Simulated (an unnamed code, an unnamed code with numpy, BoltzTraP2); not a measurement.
# NaC: deformation potentials from strained cells, part 2 of 2

Aim: how do the band edges of NaC move and split under small strains?

unnamed code; DFT PBE, scalar-relativistic, plane waves, PAW.

So far. Step 5 (Strained cell: uniform, -0.5 %): The pressure is 0.47 GPa.

## Step 9: Strained cell: along y, -0.5 %

The opposite sign, so that central differences cancel the even orders.

The cell differs from the one that the last finished run ended in (a 4.685 → 4.669 Å, b 4.685 → 4.669 Å, c 4.685 → 4.669 Å, β 108.7 → 109.3°, γ 94.3 → 94.0°).

Input file input.yaml:

```yaml
crystal:
  lattice:
    - [-2.0871819034, 2.7018861022, 3.1853333038]
    - [2.0871819034, -2.7018861022, 3.1853333038]
    - [2.0871819034, 2.7018861022, -3.1853333038]
  atoms:
    - { symbol: Na, position: [0.7551457226, 0.7551457226, 0.0] }
    - { symbol: Na, position: [0.2448542774, 0.2448542774, 0.0] }
    - { symbol: C, position: [0.6161670949, 0.0, 0.6161670949] }
    - { symbol: C, position: [0.3838329051, 0.0, 0.3838329051] }
kpoints:
  mp_grid: { grid: [6, 6, 6] }
hamiltonian:
  xc: pbe
scf:
  occupations: { method: gaussian, width: 0.01 }
  n_extra_bands: 7
output:
  forces: true
  stress: true
  eigenvalues: true
  eigenstates: { kpoints: [[0.5, 0.5, 0.0], [0.0, 0.0, 0.5], [0.25, 0.25, 0.25]] }
  write_potential: true
  volumetric_format: npy
relax:
  adjacent_minimum: "off"
  f_tol: 0.002
  max_steps: 30
```

The run is started by

```console
dft run input.yaml --threads 2 --pin off --max-ram 5120MiB --backend cpu --events-out ev --progress --plain --runs-dir out
```

Numbers of over 12 decimals in the logs are rounded to 6 here.

Output:

```text
[...]
Crystal: 4 atoms, lattice volume = 71.853 Å³
Basis set: ecut = 420 eV, 1385 PW (Γ), exchange–correlation on 64×64×64 points (8 copies of the dense FFT grid, shifted against one another)
Bands: 20, of which v1, the nominal top of the filled ones, is band 13 counted from 1 (12 counted from 0)
Symmetry: 8 space group operations
[...]
--- Relaxed structure (4 steps of the walk, 4 accepted, 0 SCFs on fresh bases) ---
  F+E_penalty+E_count = -3473.83224634 eV   max|allowed force component| = 9.802e-4 eV/Å
  atoms:
    - { symbol: Na, position: [0.754876, 0.754876, 0] }
    - { symbol: Na, position: [0.245124, 0.245124, 0] }
    - { symbol: C, position: [0.616716, 0, 0.616716] }
    - { symbol: C, position: [0.383284, 0, 0.383284] }
[key lines of the parts left out:]
SCF converged after 4 iterations
Free energy (F): -3473.832246 eV
Fermi energy:    3.092108 eV
P = ⅓ Tr σ = 0.1846 GPa (1.846 kbar)
```

The job ended after 5.6 s (2 threads of Arm Neoverse V2, shared host; peak memory 0.35 GiB).

From the run's Fermi level; bands 1 to 13 are filled. Levels at the listed points:

```
  k1    k2    k3  band 11 (eV)  band 12 (eV)  band 13 (eV)  band 14 (eV)  band 15 (eV)  band 16 (eV)
 0.5   0.5     0        -3.276        -2.831        -1.772         1.747         3.064         6.349
   0     0   0.5        -3.276        -2.831        -1.772         1.747         3.064         6.349
0.25  0.25  0.25         -3.41        -2.908         -1.74         2.055         3.324         5.987
```

The relaxation ends 0.3 meV an atom lower, with a largest force component of 9.8e-4 eV/Å.

## Step 10: Strained cell: along z, +0.5 %

A stretch along z gives the potentials and stresses for that axis.

The cell differs from the one that the last finished run ended in (a 4.669 → 4.688 Å, b 4.669 → 4.688 Å, c 4.669 → 4.688 Å, α 126.9 → 127.1°).

Edit input.yaml of step 9 so:

```diff
@@ -2,5 +2,5 @@
   lattice:
-    - [-2.0871819034, 2.7018861022, 3.1853333038]
-    - [2.0871819034, -2.7018861022, 3.1853333038]
-    - [2.0871819034, 2.7018861022, -3.1853333038]
+    - [-2.0871819034, 2.7154634193, 3.2012599703]
+    - [2.0871819034, -2.7154634193, 3.2012599703]
+    - [2.0871819034, 2.7154634193, -3.2012599703]
   atoms:
```

Output:

```text
[...]
Crystal: 4 atoms, lattice volume = 72.575 Å³
Basis set: ecut = 420 eV, 1401 PW (Γ), exchange–correlation on 64×64×64 points (8 copies of the dense FFT grid, shifted against one another)
Bands: 20, of which v1, the nominal top of the filled ones, is band 13 counted from 1 (12 counted from 0)
Symmetry: 8 space group operations
[...]
--- Relaxed structure (3 steps of the walk, 3 accepted, 0 SCFs on fresh bases) ---
  F+E_penalty+E_count = -3473.83232506 eV   max|allowed force component| = 1.196e-4 eV/Å
  atoms:
    - { symbol: Na, position: [0.755165, 0.755165, 0] }
    - { symbol: Na, position: [0.244835, 0.244835, 0] }
    - { symbol: C, position: [0.616184, 0.0, 0.616184] }
    - { symbol: C, position: [0.383816, 0.0, 0.383816] }
[key lines of the parts left out:]
SCF converged after 3 iterations
Free energy (F): -3473.832325 eV
Fermi energy:    3.038399 eV
P = ⅓ Tr σ = -0.1465 GPa (-1.465 kbar)
```

Elapsed: 4 s, on 2 threads; peak memory 0.35 GiB.

From the run's Fermi level; bands 1 to 13 are filled. Levels at the listed points:

```
  k1    k2    k3  band 11 (eV)  band 12 (eV)  band 13 (eV)  band 14 (eV)  band 15 (eV)  band 16 (eV)
 0.5   0.5     0        -3.273        -2.828        -1.776         1.751         3.055         6.267
   0     0   0.5        -3.273        -2.828        -1.776         1.751         3.055         6.267
0.25  0.25  0.25        -3.402        -2.902        -1.744         2.053         3.313         5.901
```

## Step 11: Strained cell: along z, -0.5 %

The same strain reversed: the difference of the two runs gives the linear term.

The cell differs from the one that the last finished run ended in (a 4.688 → 4.666 Å, b 4.688 → 4.666 Å, c 4.688 → 4.666 Å, α 127.1 → 126.9°, β 109.2 → 108.8°, γ 93.9 → 94.4°).

Edit input.yaml of step 10 so:

```diff
@@ -2,5 +2,5 @@
   lattice:
-    - [-2.0871819034, 2.7154634193, 3.2012599703]
-    - [2.0871819034, -2.7154634193, 3.2012599703]
-    - [2.0871819034, 2.7154634193, -3.2012599703]
+    - [-2.0871819034, 2.7154634193, 3.1694066372]
+    - [2.0871819034, -2.7154634193, 3.1694066372]
+    - [2.0871819034, 2.7154634193, -3.1694066372]
   atoms:
```

Output:

```text
[...]
Crystal: 4 atoms, lattice volume = 71.853 Å³
Basis set: ecut = 420 eV, 1389 PW (Γ), exchange–correlation on 64×64×64 points (8 copies of the dense FFT grid, shifted against one another)
Bands: 20, of which v1, the nominal top of the filled ones, is band 13 counted from 1 (12 counted from 0)
Symmetry: 8 space group operations
[...]
--- Relaxed structure (3 steps of the walk, 3 accepted, 0 SCFs on fresh bases) ---
  F+E_penalty+E_count = -3473.83237420 eV   max|allowed force component| = 1.387e-4 eV/Å
  atoms:
    - { symbol: Na, position: [0.755124, 0.755124, 0] }
    - { symbol: Na, position: [0.244876, 0.244876, 0] }
    - { symbol: C, position: [0.616150, 0, 0.616150] }
    - { symbol: C, position: [0.383850, 0, 0.383850] }
[key lines of the parts left out:]
SCF converged after 3 iterations
Free energy (F): -3473.832374 eV
Fermi energy:    3.090984 eV
P = ⅓ Tr σ = 0.1488 GPa (1.488 kbar)
```

Run time: 4.5 s. Hardware: 2 threads; peak memory 0.35 GiB.

From the run's Fermi level; bands 1 to 13 are filled. Levels at the listed points:

```
  k1    k2    k3  band 11 (eV)  band 12 (eV)  band 13 (eV)  band 14 (eV)  band 15 (eV)  band 16 (eV)
 0.5   0.5     0        -3.276        -2.824        -1.784         1.758         3.078         6.312
   0     0   0.5        -3.276        -2.824        -1.784         1.758         3.078         6.312
0.25  0.25  0.25        -3.413        -2.904         -1.75         2.069         3.333         5.955
```

## Step 12: Deformation potentials

Levels of different cells share no zero. Differences between bands need none; single edges are taken against the potential at the nuclei and a deep semicore band.

This step: DFT PBE, scalar-relativistic, plane waves, PAW (unnamed code with numpy post-processing).

Numbers from this step:

| Quantity | Value |
| --- | --- |
| modulus for uniform scaling (Voigt) | 30.2 GPa |
| conduction volume potential | 3.217 eV, from the deepest semicore band |
| valence volume potential | 2.311 eV, from the deepest semicore band |
| longitudinal constants | 45.9, 80.9, 58.4 GPa, along x, y and z of the run's Cartesian frame, ions relaxed |
| effective acoustic potentials | 3.36, 2.46 eV, electrons and holes, as the scattering model takes them: the volume part, with a shear part where a uniaxial potential or b and d were obtained; below cubic symmetry the r.m.s. over the strain directions that were run, each counted once |
| bulk modulus | 28.6 GPa |
| volume deformation potential of the gap | 0.905 eV, dE_gap/dlnV |
| pressure coefficient of the gap | -25.7 meV/GPa |

Central differences at +-0.005; hydro per unit volume strain; mean over a degenerate set; potential at the nuclei: smooth potential under a Gaussian of 0.2 Å, mean over atoms; neither reference gives absolute potentials. Deformation, by row:

```
strain        band  point  kx (Å⁻¹)  ky (Å⁻¹)  kz (Å⁻¹)  dE/d(strain), from the electrostatic potential at the nuclei (eV)  the same from the deepest semicore band (eV)  lowest branch less the mean (eV)  highest branch less the mean (eV)
 hydro  conduction      T     0.753    -0.578         0                                                              2.399                                         3.217                                 -                                  -
 hydro     valence      W     0.753    -0.578    -0.493                                                              1.493                                         2.311                                 -                                  -
    xx  conduction      T     0.753    -0.578         0                                                              2.454                                         3.271                                 -                                  -
    xx     valence      W     0.753    -0.578    -0.493                                                              1.302                                         2.119                                 -                                  -
    yy  conduction      T     0.753    -0.578         0                                                               3.56                                         4.348                                 -                                  -
    yy     valence      W     0.753    -0.578    -0.493                                                               0.73                                         1.518                                 -                                  -
    zz  conduction      T     0.753    -0.578         0                                                              1.214                                         2.049                                 -                                  -
    zz     valence      W     0.753    -0.578    -0.493                                                              2.528                                         3.363                                 -                                  -
```

One per cent more volume, by uniform scaling, moves the gap of 3.50 eV by +9 meV.

## Step 13: Outcome

| Item | Value |
| --- | --- |
| modulus for uniform scaling (Voigt) | 30.2 GPa |
| conduction volume potential | 3.217 eV, from the deepest semicore band |
| valence volume potential | 2.311 eV, from the deepest semicore band |
| longitudinal constants | 45.9, 80.9, 58.4 GPa, along x, y and z of the run's Cartesian frame, ions relaxed |
| effective acoustic potentials | 3.36, 2.46 eV, electrons and holes, as the scattering model takes them: the volume part, with a shear part where a uniaxial potential or b and d were obtained; below cubic symmetry the r.m.s. over the strain directions that were run, each counted once |
| bulk modulus | 28.6 GPa |
| volume deformation potential of the gap | 0.905 eV, dE_gap/dlnV |
| pressure coefficient of the gap | -25.7 meV/GPa |

What this shows: The gap changes by 0.91 eV per unit of uniform volume strain, and by -26 meV per GPa of hydrostatic pressure. Uniform shrinking of the cell narrows the gap. Pressure strains the axes unevenly, so the pressure coefficient follows from the strain along each axis and is not the volume potential over the bulk modulus. Differences between bands need no reference. Shifts of a single edge depend on the reference, and neither one used here is absolute. Below cubic symmetry pressure strains the axes unequally, so the pressure coefficient is built from the potentials along the axes and differs from −a/B.

[Launcher and loader lines and one remark on files are left out of these logs.]

[Logs are printed without paths, hosts, clocks, repeated set-up lines and the standing remarks that a program may print on its own settings, such as how far it seeks lower states.]

[Hosts, paths, dates, database ids (printed as entryN), source tags and the programs' standing remarks are cut or masked in the printed files.]
